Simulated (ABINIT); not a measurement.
## Quasiparticle gap of TiO2 (Pnma) in ABINIT

Wanted: ground state, empty states, screening and self-energy for TiO2 (Pnma).

Main program and level: ABINIT 10.8.3; LDA and many-body steps on it, plane waves.

### Step 1. The structure

It takes space group Pnma (No. 62, orthorhombic). Conventional cell: a = 5.987 Å, b = 3.773 Å, c = 9.073 Å, α = 90.00°, β = 90.00°, γ = 90.00°. Nearest to Ti lie 5 O at 1.79 to 2.00 Å. O has 3 Ti at 1.96 to 2.00 Å nearest. O has 2 Ti at 1.79 to 1.85 Å nearest. Farther neighbours and most contacts between anions are not listed.

The cell and positions are those that the Materials Project relaxed with its own functionals (PBE, PBE+U or r2SCAN), kept fixed. This is not the form that TiO2 usually takes at ambient conditions.

### Step 2. Ground state

This step: ABINIT 10.8.3; DFT, LDA, plane waves, norm-conserving pseudopotentials.

The ground-state density comes first.

Contents of run.abi:

```
acell 3*1.0 Angstrom
rprim 
  5.986834770000 0.000000000000 0.000000000000
  0.000000000000 3.772993030000 0.000000000000
  0.000000000000 0.000000000000 9.073150710000
ntypat 2
znucl 22 8
natom 12
typat 1 1 1 1 2 2 2 2 2 2 2 2
xred 
  0.487873190000 0.250000000000 0.864147280000
  0.512126810000 0.750000000000 0.135852720000
  0.987873190000 0.250000000000 0.635852720000
  0.012126810000 0.750000000000 0.364147280000
  0.462318310000 0.750000000000 0.918317800000
  0.736100800000 0.250000000000 0.754532560000
  0.263899200000 0.750000000000 0.245467440000
  0.537681690000 0.250000000000 0.081682200000
  0.962318310000 0.750000000000 0.581682200000
  0.236100800000 0.250000000000 0.745467440000
  0.763899200000 0.750000000000 0.254532560000
  0.037681690000 0.250000000000 0.418317800000
pp_dirpath "pseudos"
pseudos "Ti.upf, O.upf"
ecut 38
ngkpt 4 4 2
nshiftk 1
shiftk 0 0 0
kptopt 1
chksymbreak 0
nband 58
occopt 1
tolvrs 1e-08
nstep 60
prtwf 0
optforces 0
optstress 0
indata_prefix "in"
outdata_prefix "out"
tmpdata_prefix "tmp"
```

Launch:

```sh
> OMP_NUM_THREADS=1 mpirun -n 8 abinit run.abi > log
```

Numbers of over 12 decimals in the logs are rounded to 6 here.

What it wrote:

```text
.Version 10.8.3 of ABINIT. v10.8.2 released Aug 2026.

 Symmetries : space group Pn m a (# 62); Bravais oP (primitive ortho.)
================================================================================
 Values of the parameters that define the memory need of the present run
     intxc =       0    ionmov =       0      iscf =       7    lmnmax =       6
     lnmax =       6     mgfft =      96  mpssoang =       3    mqgrid =    4758
     natom =      12  nloc_mem =       1    nspden =       1   nspinor =       1
    nsppol =       1      nsym =       8    n1xccc =    2501    ntypat =       2
    occopt =       1   xclevel =       1
-    mband =          58        mffmem =           1         mkmem =           3
       mpw =       15496          nfft =      245760          nkpt =          18
================================================================================
  Rough estimation (10% accuracy) of disk space for files :
================================================================================

--------------------------------------------------------------------------------
------------- Echo of variables that govern the present computation ------------
--------------------------------------------------------------------------------
 -outvars: echo values of preprocessed input variables --------
            acell      1.8897261259E+00  1.8897261259E+00  1.8897261259E+00 Bohr

      chksymbreak           0
             ecut      3.80000000E+01 Hartree
-          fftalg         312

              ixc       -1012
              kpt      0.00000000E+00  0.00000000E+00  0.00000000E+00
                       2.50000000E-01  0.00000000E+00  0.00000000E+00
                       5.00000000E-01  0.00000000E+00  0.00000000E+00
                       0.00000000E+00  2.50000000E-01  0.00000000E+00
                       2.50000000E-01  2.50000000E-01  0.00000000E+00
                       5.00000000E-01  2.50000000E-01  0.00000000E+00
                       0.00000000E+00  5.00000000E-01  0.00000000E+00
                       2.50000000E-01  5.00000000E-01  0.00000000E+00
                       5.00000000E-01  5.00000000E-01  0.00000000E+00
   [... 7 further rows ...]
                       2.50000000E-01  5.00000000E-01  5.00000000E-01
                       5.00000000E-01  5.00000000E-01  5.00000000E-01
         kptrlatt        4    0    0      0    4    0      0    0    2
          kptrlen      2.85196940E+01
P           mkmem           3
            natom          12
            nband          58
            ngfft          64      40      96
             nkpt          18
            nstep          60
             nsym           8
           ntypat           2
              occ      2.000000  2.000000  2.000000  2.000000  2.000000  2.000000
                       2.000000  2.000000  2.000000  2.000000  2.000000  2.000000
                       2.000000  2.000000  2.000000  2.000000  2.000000  2.000000
                       2.000000  2.000000  2.000000  2.000000  2.000000  2.000000
                       2.000000  2.000000  2.000000  2.000000  2.000000  2.000000
                       2.000000  2.000000  2.000000  2.000000  2.000000  2.000000
                       2.000000  2.000000  2.000000  2.000000  2.000000  2.000000
                       2.000000  2.000000  2.000000  2.000000  2.000000  2.000000
                       0.000000  0.000000  0.000000  0.000000  0.000000  0.000000
                       0.000000  0.000000  0.000000  0.000000
        optforces           0
        optstress           0
            prtwf           0
            rprim      5.9868347700E+00  0.0000000000E+00  0.0000000000E+00
[...]
spgroup          62

           tolvrs      1.00000000E-08

             xred      4.8787319000E-01  2.5000000000E-01  8.6414728000E-01
[...]
znucl       22.00000    8.00000

================================================================================

 chkinp: Checking input parameters for consistency.

================================================================================
== DATASET  1 ==================================================================
-   mpi_nproc: 8, omp_nthreads: 1 (-1 if OMP is not activated)

--- !DatasetInfo
iteration_state: {dtset: 1, }
dimensions: {natom: 12, nkpt: 18, mband: 58, nsppol: 1, nspinor: 1, nspden: 1, mpw: 15496, }
cutoff_energies: {ecut:  38.0, pawecutdg:  -1.0, }
electrons: {nelect:   9.60000000E+01, charge:   0.00000000E+00, occopt:   1.00000000E+00, tsmear:   1.00000000E-02, }

 Real(R)+Recip(G) space primitive vectors, cartesian coordinates (Bohr,Bohr^-1):
 R(1)= 11.3134781  0.0000000  0.0000000  G(1)=  0.0883901  0.0000000  0.0000000
 R(2)=  0.0000000  7.1299235  0.0000000  G(2)=  0.0000000  0.1402540  0.0000000
 R(3)=  0.0000000  0.0000000 17.1457699  G(3)=  0.0000000  0.0000000  0.0583234
 Unit cell volume ucvol=  1.3830504E+03 bohr^3
 Angles (23,13,12)=  9.00000000E+01  9.00000000E+01  9.00000000E+01 degrees

 getcut: wavevector=  0.0000  0.0000  0.0000  ngfft=  64  40  96
         ecut(hartree)=     38.000   => boxcut(ratio)=   2.01770

--- Pseudopotential description ------------------------------------------------
- Ti Generated using ONCVPSP code by D. R. Hamann
- 22.00000  12.00000  180309                  znucl, zion, pspdat
[...]
_setup2: Arith. and geom. avg. npw (full set) are   15474.656   15474.641

================================================================================

--- !BeginCycle
iteration_state: {dtset: 1, }
solver: {iscf: 7, nstep: 60, nline: 4, wfoptalg: 0, }
tolerances: {tolvrs: 1.00E-08, }

     iter   Etot(hartree)      deltaE(h)  residm     vres2
 ETOT  1  -368.07845537913    -3.681E+02 1.281E-01 4.547E+03
 ETOT  2  -342.46376508622     2.561E+01 1.147E-01 7.612E+04
 ETOT  3  -369.92180082912    -2.746E+01 4.505E-02 6.861E+02
 ETOT  4  -370.00879681927    -8.700E-02 1.476E-02 4.708E+02
 ETOT  5  -370.10059867444    -9.180E-02 9.315E-03 1.423E+02
 ETOT  6  -370.12966103608    -2.906E-02 6.136E-03 5.268E+01
 ETOT  7  -370.14432060371    -1.466E-02 4.857E-03 4.638E+00
 ETOT  8  -370.14547184194    -1.151E-03 1.764E-03 5.259E-01
 ETOT  9  -370.14566084960    -1.890E-04 2.489E-03 1.177E-02
 ETOT 10  -370.14566699773    -6.148E-06 2.875E-03 7.238E-03
[...]
ETOT 14  -370.14566870252    -2.367E-08 1.481E-03 2.467E-06
 ETOT 15  -370.14566870286    -3.481E-10 3.156E-03 5.733E-07
 ETOT 16  -370.14566870303    -1.627E-10 8.712E-04 4.137E-08
 ETOT 17  -370.14566870301     1.307E-11 2.299E-03 3.456E-08
 ETOT 18  -370.14566870303    -1.228E-11 5.208E-04 1.749E-10

 At SCF step   18       vres2   =  1.75E-10 < tolvrs=  1.00E-08 =>converged.

--- !ResultsGS
iteration_state: {dtset: 1, }
comment   : Summary of ground state results
lattice_vectors:
- [ 11.3134781,   0.0000000,   0.0000000, ]
- [  0.0000000,   7.1299235,   0.0000000, ]
- [  0.0000000,   0.0000000,  17.1457699, ]
lattice_lengths: [  11.31348,    7.12992,   17.14577, ]
lattice_angles: [ 90.000,  90.000,  90.000, ] # degrees, (23, 13, 12)
lattice_volume:   1.3830504E+03
convergence: {deltae: -1.228E-11, res2:  1.749E-10, residm:  5.208E-04, diffor:  0.000E+00, }
etotal    :  -3.70145669E+02
entropy   :   0.00000000E+00
fermie    :  -6.74142205E-03
cartesian_stress_tensor: null
pressure_GPa: null
xred      :
- [  4.8787E-01,   2.5000E-01,   8.6415E-01, Ti]
- [  5.1213E-01,   7.5000E-01,   1.3585E-01, Ti]
- [  9.8787E-01,   2.5000E-01,   6.3585E-01, Ti]
- [  1.2127E-02,   7.5000E-01,   3.6415E-01, Ti]
- [  4.6232E-01,   7.5000E-01,   9.1832E-01,  O]
- [  7.3610E-01,   2.5000E-01,   7.5453E-01,  O]
- [  2.6390E-01,   7.5000E-01,   2.4547E-01,  O]
- [  5.3768E-01,   2.5000E-01,   8.1682E-02,  O]
- [  9.6232E-01,   7.5000E-01,   5.8168E-01,  O]
- [  2.3610E-01,   2.5000E-01,   7.4547E-01,  O]
- [  7.6390E-01,   7.5000E-01,   2.5453E-01,  O]
- [  3.7682E-02,   2.5000E-01,   4.1832E-01,  O]
cartesian_forces: null
force_length_stats: {min: null, max: null, mean: null, }

 Integrated electronic density in atomic spheres:
 ------------------------------------------------
 Atom  Sphere_radius  Integrated_density
[...]
================================================================================

 ----iterations are completed or convergence reached----

 Mean square residual over all n,k,spin=   45.884E-07; max=  52.084E-05
 reduced coordinates (array xred) for   12 atoms
[...]
0.537681690000      0.250000000000      0.081682200000
       0.962318310000      0.750000000000      0.581682200000
       0.236100800000      0.250000000000      0.745467440000
       0.763899200000      0.750000000000      0.254532560000
       0.037681690000      0.250000000000      0.418317800000
 rms dE/dt=  0.0000E+00; max dE/dt=  0.0000E+00; dE/dt below (all hartree)
    1       0.000000000000      0.000000000000      0.000000000000
    2       0.000000000000      0.000000000000      0.000000000000
    3       0.000000000000      0.000000000000      0.000000000000
    4       0.000000000000      0.000000000000      0.000000000000
    5       0.000000000000      0.000000000000      0.000000000000
    6       0.000000000000      0.000000000000      0.000000000000
    7       0.000000000000      0.000000000000      0.000000000000
    8       0.000000000000      0.000000000000      0.000000000000
    9       0.000000000000      0.000000000000      0.000000000000
[...]
cartesian coordinates (angstrom) at end:
[...]
8      3.219011     0.943248     0.741115
    9      5.761241     2.829745     5.277690
   10      1.413496     0.943248     6.763738
   11      4.573338     2.829745     2.309412
   12      0.225594     0.943248     3.795460
 length scales=  1.889726125908  1.889726125908  1.889726125908 bohr
              =  1.000000000000  1.000000000000  1.000000000000 angstroms
 prteigrs : about to open file out_EIG
 Fermi (or HOMO) energy (hartree) =  -0.00674   Average Vxc (hartree)=  -0.32398
 Eigenvalues (hartree) for nkpt=  18  k points:
 kpt#   1, nband= 58, wtk=  0.03125, kpt=  0.0000  0.0000  0.0000 (reduced coord)
  -2.03520   -2.03505   -2.03426   -2.03411   -1.18097   -1.18062   -1.18017   -1.17878
  -1.17701   -1.17582   -1.17469   -1.17445   -1.17373   -1.17219   -1.17174   -1.17150
  -0.61345   -0.60657   -0.58029   -0.57788   -0.57525   -0.57013   -0.56510   -0.56504
  -0.13737   -0.13722   -0.13298   -0.12944   -0.12774   -0.12375   -0.12278   -0.11766
  -0.09375   -0.09041   -0.08219   -0.07894   -0.06920   -0.05943   -0.05397   -0.04987
  -0.04864   -0.03596   -0.03442   -0.03309   -0.02388   -0.02363   -0.01431   -0.01393
   0.10053    0.10453    0.12396    0.13277    0.13555    0.14700    0.14971    0.16364
   0.16679    0.18552
 prteigrs : prtvol=0 or 1, do not print more k-points.

--- !EnergyTerms
iteration_state     : {dtset: 1, }
comment             : Components of total free energy in Hartree
kinetic             :  1.79769597310508E+02
hartree             :  1.62059530683393E+02
xc                  : -6.71794795977048E+01
Ewald energy        : -1.66390424208519E+02
psp_core            :  7.60608925051327E+00
local_psp           : -4.67222354797266E+02
non_local_psp       : -1.87886273439510E+01
total_energy        : -3.70145668703027E+02
total_energy_eV     : -1.00721767583550E+04
band_energy         : -5.76756956565801E+01

== END DATASET(S) ==============================================================
================================================================================

 -outvars: echo values of variables after computation  --------
           etotal     -3.7014566870E+02
            nband          58
             nkpt          18
          spgroup          62
 [... the other variables as echoed above ...]

 Calculation completed.
```

Elapsed: 3.1 min, on 8 MPI ranks of Arm Neoverse V2, shared host; peak memory 1.2 GiB; 25 min of CPU time.

Numbers from this step:

```
total energy               : -10072.1768 eV
gap                        : 2.919 eV
k of the valence top       : 0, 0.5, 0.5
k of the conduction bottom : 0, 0, 0
least direct gap           : 3.115 eV
```

The gap is indirect, with the least direct gap 0.20 eV higher.

(Part 1 of 3 ends here.)

[Paths, hosts, dates, memory and timing lines, banners, echoed tables and standing remarks are left out of the program output.]

[Logs are printed without paths, hosts, clocks, repeated set-up lines and the standing remarks that a program may print on its own settings, such as how far it seeks lower states.]

[Runs of the session that timed out or met a known fault of the program may be left out.]

[Hosts, paths, dates, database ids (printed as entryN), source tags and the programs' standing remarks are cut or masked in the printed files.]

[G0W0 gaps are taken among the corrected bands and points alone; a level outside them can change the order at an edge.]

[Where the unnamed code stands beside ABINIT at settings called matched, ABINIT's density can come from a denser mesh and the files from another edition; pairs whose starting gaps differed by over 0.03 eV were left out, so agreement reads better than it is.]
